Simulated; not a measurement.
# Constrained screening of the on-site repulsion U and Hund's J for the V d orbitals in layered VOCl

## Problem

Vanadium oxychloride, VClO in the layered orthorhombic structure with space group Pmmn, has two d electrons on each vanadium ion and is a Mott insulator. A lattice model of its d electrons needs the on-site repulsion $U$ and Hund's exchange $J$. Both must be screened by all electronic transitions except those inside the d bands, because the model itself treats the latter. Counting them in $U$ as well would screen the interaction twice.

The bare interactions and the long-wave limit of this constrained screening are given. Below, $e^2$ in formulas stands for $e^2/4\pi\varepsilon_0$, and $\varepsilon_r$ is the dielectric function without the transitions inside the d bands.

| quantity | symbol | value | unit | origin |
| --- | --- | --- | --- | --- |
| volume of the cell | $V$ | 98.67 | Å³ | from the cell |
| valence electrons in the cell: 2 V × 5 + 2 Cl × 7 + 2 O × 6 | $N$ | 36 | – | counted from the periodic table |
| bare on-site repulsion, mean over the orbitals of the metal shell | $V_0$ | 16.46 | eV | computed [1] |
| bare Hund exchange | $J_0$ | 0.547 | eV | computed [1] |
| long-wave limit of the constrained inverse dielectric function | $\varepsilon_r^{-1}(0)$ | 0.256 | – | computed [1] |

[1] Computed: unnamed code, constrained RPA on LDA, plane waves, PAW.

Constants: $\hbar^2/2m_0$ = 3.81 eV Å²; $e^2/4\pi\varepsilon_0$ = 14.4 eV Å; $a_B$ = 0.52918 Å.

(a) Express the on-site repulsion through the form factor of the orbital, and find the width of a Gaussian orbital density that reproduces $V_0$.

(b) Estimate $U$ by dividing $V_0$ by the long-wave dielectric constant.

(c) Let the screening depend on wavenumber, as in a homogeneous medium, and estimate $U$ again.

(d) Explain why $J$ is screened much less, and estimate it.

## The orbital as a charge cloud

The constrained random-phase approximation defines

$$U=\langle\phi\phi|\varepsilon_r^{-1}v|\phi\phi\rangle ,$$

the interaction of the density $|\phi|^2$ with itself through the screened Coulomb potential. The first approximation replaces the crystal by a homogeneous, isotropic medium, so that each Fourier component $4\pi e^2/q^2$ is simply divided by $\varepsilon_r(q)$. The factor $q^2$ of the volume element cancels the $1/q^2$ of the Coulomb law, which leaves

$$U=\frac{2e^2}{\pi}\int_0^\infty |f(q)|^2\,\varepsilon_r^{-1}(q)\,dq .$$

The second approximation is a spherical Gaussian density with $|f(q)|^2=e^{-\sigma^2q^2}$. Without screening the integral gives $V_0=e^2/(\sqrt\pi\,\sigma)$, hence

$$\sigma=\frac{e^2}{\sqrt\pi\,V_0}=\frac{14.40\ \text{eV Å}}{\sqrt\pi\times16.46\ \text{eV}}=0.4936\ \text{Å}.$$

## Long-wave screening at all distances

If $\varepsilon_r$ kept its long-wave value at every $q$, it would come out of the integral:

$$\varepsilon_r(0)=\frac{1}{0.256}=3.91,$$

$$U^{(0)}=V_0\,\varepsilon_r^{-1}(0)=16.46\ \text{eV}\times0.256=4.21\ \text{eV}.$$

The orbital is only about half an ångström wide, however, and its form factor reaches to wavenumbers at which electrons no longer screen so well.

## Screening that fades at short distance

A model dielectric function joins three limits:

$$\varepsilon(q)=1+\left[\frac{1}{\varepsilon_r(0)-1}+\frac{q^2}{q_{TF}^2}+\left(\frac{\hbar^2q^2/2m_0}{\hbar\omega_p}\right)^2\right]^{-1}.$$

The first term fixes the long-wave value, the second is Thomas-Fermi screening, and the third is the response of nearly free electrons at large $q$. The last two need the density of valence electrons,

$$n=\frac{N}{V}=\frac{36}{98.67\ \text{Å}^3}=0.3649\ \text{Å}^{-3}.$$

The plasma energy follows as

$$\hbar\omega_p=\sqrt{8\pi n\,e^2\,\frac{\hbar^2}{2m_0}}=\sqrt{9.171\times14.40\times3.81}\ \text{eV}=22.43\ \text{eV},$$

and the Thomas-Fermi wavenumber as

$$q_{TF}=\sqrt{\frac{4(3\pi^2n)^{1/3}}{\pi a_B}}=\sqrt{\frac{4\times(10.80)^{1/3}}{1.662}}\ \text{Å}^{-1}=2.306\ \text{Å}^{-1}.$$

The integral is done by the midpoint rule. The $q$ axis is cut into intervals of $0.5\ \text{Å}^{-1}$, and the form factor and $1/\varepsilon(q)$ are multiplied at the centre of each.

form factor and single-pole inverse dielectric function at the centres of intervals of 0.5 1/Å (from the two formulas):

| q (1/Å) | exp(−σ²q²) | 1/ε(q) | product |
| --- | --- | --- | --- |
| 0.25 | 0.985 | 0.262 | 0.258 |
| 0.75 | 0.872 | 0.314 | 0.274 |
| 1.25 | 0.683 | 0.414 | 0.283 |
| 1.75 | 0.474 | 0.543 | 0.257 |
| 2.25 | 0.291 | 0.670 | 0.195 |
| 2.75 | 0.158 | 0.774 | 0.123 |
| 3.25 | 0.0763 | 0.847 | 0.0646 |
| 3.75 | 0.0325 | 0.897 | 0.0292 |
| 4.25 | 0.0123 | 0.929 | 0.0114 |
| 4.75 | 0.00410 | 0.951 | 0.00390 |
| 5.25 | 0.00121 | 0.965 | 0.00117 |

The products add up to 1.50, and

$$U^{(1)}=\frac{2\times14.40\ \text{eV Å}}{\pi}\times1.50\times0.5\ \text{Å}^{-1}=6.88\ \text{eV}.$$

This must lie above $U^{(0)}$, since $1/\varepsilon(q)$ rises from 0.256 towards one.

## Why Hund's exchange escapes the screening

$J$ is the self-interaction of an overlap density $\phi_m\phi_{m'}$ of two different d orbitals. These are orthogonal, so the overlap density carries no net charge and its form factor vanishes at $q=0$, where screening is strongest.

For a multipole of order $l$ with the same Gaussian width, the squared form factor goes as $q^{2l}e^{-\sigma^2q^2}$. Setting its derivative to zero gives a maximum at $q=\sqrt l/\sigma$. The scale is therefore

$$q_J=\frac1\sigma=\frac{1}{0.4936\ \text{Å}}=2.03\ \text{Å}^{-1}.$$

This would be the maximum for a dipole, but the product of two d functions is even under inversion and has none. Its multipoles are $l=2$ and $l=4$, with maxima at $\sqrt2\,q_J$ and $2q_J$. As a rough choice the screening is taken at the upper one, $2q_J$. The bracket in $\varepsilon(q)$ then has the parts

$$\frac{1}{3.91-1}+\left(\frac{2\times2.03}{2.306}\right)^2=3.443,$$

$$\left(\frac{3.81\times(2\times2.03)^2}{22.43}\right)^2=\left(\frac{62.80}{22.43}\right)^2=7.840,$$

so that

$$J^{(1)}=\frac{J_0}{\varepsilon(2q_J)}=\frac{0.547\ \text{eV}}{1+1/(3.443+7.840)}=0.50\ \text{eV}.$$

| step | symbol | value | unit |
| --- | --- | --- | --- |
| valence-electron density | $n$ | 0.3649 | 1/Å³ |
| free-electron plasma energy | $\hbar\omega_p$ | 22.43 | eV |
| width parameter of the orbital | $\sigma$ | 0.4936 | Å |
| long-wave dielectric constant | $\varepsilon_r(0)$ | 3.91 | – |
| simple division | $U^{(0)}$ | 4.21 | eV |
| Thomas-Fermi wavenumber | $q_{TF}$ | 2.306 | 1/Å |
| sum of the products | $\sum$ | 1.50 | – |
| homogeneous model | $U^{(1)}$ | 6.88 | eV |
| wavenumber at which q²exp(−σ²q²) peaks | $q_J$ | 2.03 | 1/Å |
| J screened by the model at twice that wavenumber | $J^{(1)}$ | 0.50 | eV |

## Against the full constrained calculation

The reference is a constrained-RPA calculation on LDA bands that keeps the real orbitals and the inhomogeneous crystal. The bare interactions and $\varepsilon_r^{-1}(0)$ come from the same calculation, so the comparison tests only how the screening is applied.

| quantity | by hand | reference | unit | hand value less reference |
| --- | --- | --- | --- | --- |
| simple division, against the constrained-RPA U | 4.21 | 4.20 (a) | eV | +0.010 (+0.2 %) |
| homogeneous model, against the same | 6.88 | 4.20 (a) | eV | +2.68 (+64 %) |
| J, against the constrained-RPA J | 0.50 | 0.42 (a) | eV | +0.0800 (+19.0 %) |

(a) Full calculation, as in [1].

In the full calculation screening reduces the repulsion by a factor of about four. The simple division agrees with it within rounding, but through a cancellation. It ignores the fading of screening at short distance, which raises the homogeneous estimate above the simple division by roughly 2.7 eV, and it ignores that the crystal screens the vanadium site more strongly than its average does.

The homogeneous model corrects only the first of these and ends 64 % too high. The physical argument for the remainder is that transitions between the anion p states and vanadium's own d states place the screening charge right at the site. The empty gaps between the layers, which dilute the mean electron density, matter much less: in the model, a density higher by a third lowers $U^{(1)}$ by only a few per cent.

For $J$ the estimate is 0.08 eV too high, and within the model the chosen wavenumber can account for much of this. The reference keeps a fraction $0.42/0.547=0.77$ of the bare exchange. The quadrupole maximum lies near $2.9\ \text{Å}^{-1}$, between the table rows with $1/\varepsilon=0.774$ and 0.847, so the quadrupole part of $J$ is screened more than the estimate assumes.

## The input that limits the accuracy

For $U$ the critical input is $\varepsilon_r^{-1}(0)$. The simple division is proportional to it, so an error of 10 % in this input shifts $U^{(0)}$ by 10 %, or about 0.4 eV. LDA usually makes electronic screening too strong, which would put $U$ too low. The reference rests on the same LDA bands and would share this error. The homogeneous estimate responds less than proportionally, because the long-wave term matters only at small $q$, and $J$ hardly responds at all.

The values hold for the chosen d orbitals and energy window and for a non-magnetic parent state, and should not be carried over to a model with other orbitals. They are also static: above the plasmon energy the electrons cannot follow, and $U$ rises towards $V_0$.

Cost of the run (SCF and constrained RPA, LDA, VClO, 6 atoms, k-mesh 8×6×4, cutoff 420 eV, screening k-mesh 6×4×2): 15 min of wall time on 4 threads of Arm Neoverse V1, shared host.

[Starting structures of one or more of these runs were taken from the Crystallography Open Database.]
